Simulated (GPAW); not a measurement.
LiB (P6_3/mmc), B K edge of atom 1, with 2 B at 1.55 Å (linear, site symmetry -6m2). Method: GPAW, LDA, excited-electron core hole (neutral cell), 12-atom cell with 5.1 Å between holes, 6×6×6 k points, dipole transitions, Gaussian full width 0.9 eV up to 4 eV, rising linearly to 3.5 eV at 25 eV.

```
B Li
1.0
     4.00970    0.00000    0.00000
    -2.00485    3.47251    0.00000
     0.00000    0.00000    3.09538
B Li
2 2
Direct
  0.00000 0.00000 0.75000
  0.00000 0.00000 0.25000
  0.66667 0.33333 0.75000
  0.33333 0.66667 0.25000
```

Energy from the lowest empty level; a common scale on which the isotropic spectrum has a mean of 1 over the first 20 eV.

| E (eV) | curve 1 | curve 2 |
| --- | --- | --- |
| -2.00 | 0.00 | 0.00 |
| -1.25 | 0.00 | 0.00 |
| -0.50 | 0.01 | 0.10 |
| 0.25 | 0.04 | 0.77 |
| 1.00 | 0.06 | 1.23 |
| 1.75 | 0.07 | 1.11 |
| 2.50 | 0.18 | 0.96 |
| 3.25 | 0.38 | 1.46 |
| 4.00 | 0.76 | 2.39 |
| 4.75 | 0.97 | 2.21 |
| 5.50 | 0.86 | 1.65 |
| 6.25 | 0.78 | 1.57 |
| 7.00 | 1.27 | 1.71 |
| 7.75 | 1.71 | 1.73 |
| 8.50 | 1.22 | 1.12 |
| 9.25 | 0.72 | 0.68 |
| 10.00 | 0.53 | 0.78 |
| 10.75 | 0.60 | 1.05 |
| 11.50 | 0.81 | 1.09 |
| 12.25 | 0.98 | 0.89 |
| 13.00 | 0.88 | 0.73 |
| 13.75 | 0.62 | 0.61 |
| 14.50 | 0.51 | 0.49 |
| 15.25 | 0.63 | 0.43 |
| 16.00 | 0.89 | 0.44 |
| 16.75 | 1.17 | 0.54 |
| 17.50 | 1.38 | 0.70 |
| 18.25 | 1.48 | 0.86 |
| 19.00 | 1.48 | 0.97 |
| 19.75 | 1.45 | 0.99 |
| 20.50 | 1.42 | 0.93 |
| 21.25 | 1.38 | 0.82 |
| 22.00 | 1.34 | 0.70 |
| 22.75 | 1.37 | 0.60 |
| 23.50 | 1.48 | 0.55 |
| 24.25 | 1.60 | 0.53 |
| 25.00 | 1.64 | 0.52 |
| 25.75 | 1.58 | 0.50 |
| 26.50 | 1.45 | 0.48 |
| 27.25 | 1.30 | 0.47 |
| 28.00 | 1.11 | 0.46 |
| 28.75 | 0.86 | 0.48 |
| 29.50 | 0.59 | 0.50 |
| 30.25 | 0.39 | 0.52 |

Question: The curves are for the electric vector along different Cartesian axes of the cell as given, averaged over the symmetry-equivalent atoms. Which is which?

Curve 1: along z (c), main maxima 4.7 eV (0.98), 7.7 eV (1.71), 12.4 eV (0.98) and 18.6 eV (1.49). Curve 2: along x (⊥ c) (the other in-plane axis gives the same curve within 3 %), main maxima 1.2 eV (1.26), 4.3 eV (2.53) and 7.4 eV (1.80). A K edge sees empty p states on the absorber. Each direction probes the empty orbitals that point along it. The holes are only 5.1 Å apart, so the shape is probably not converged with cell size; no larger cell was run here. The structure is a computed Materials Project entry and may be a hypothetical form.

Wall times of the underlying runs (GPAW, LDA, LiB, cutoff 500 eV), all on 4 MPI ranks of AMD EPYC 7R13 (Zen 3), shared host:

| run | atoms | k-mesh | spectrum's k-mesh | empty bands | core hole | wall time |
| --- | --- | --- | --- | --- | --- | --- |
| SCF | 4 | 7×7×8 | – | – | – | 9.2 s |
| core-level spectrum | 12 | 5×5×5 | 6×6×6 | 80 | XCH | 91 s |

[Banner, clock and machine lines of the logs are left out without a mark of their own.]

[Logs are printed without paths, hosts, clocks, repeated set-up lines and the standing remarks that a program may print on its own settings, such as how far it seeks lower states.]

[Hosts, paths, dates, database ids (printed as entryN), source tags and the programs' standing remarks are cut or masked in the printed files.]

[Lists of maxima count a maximum above −3 eV only where it reaches 4 % of the highest in the window and stands out from its surroundings by 2 % of it (1.5 % where it reaches 55 %); shoulders and weaker maxima are passed over, and of the rest the first, up to two pre-edge ones and the few strongest are named.]
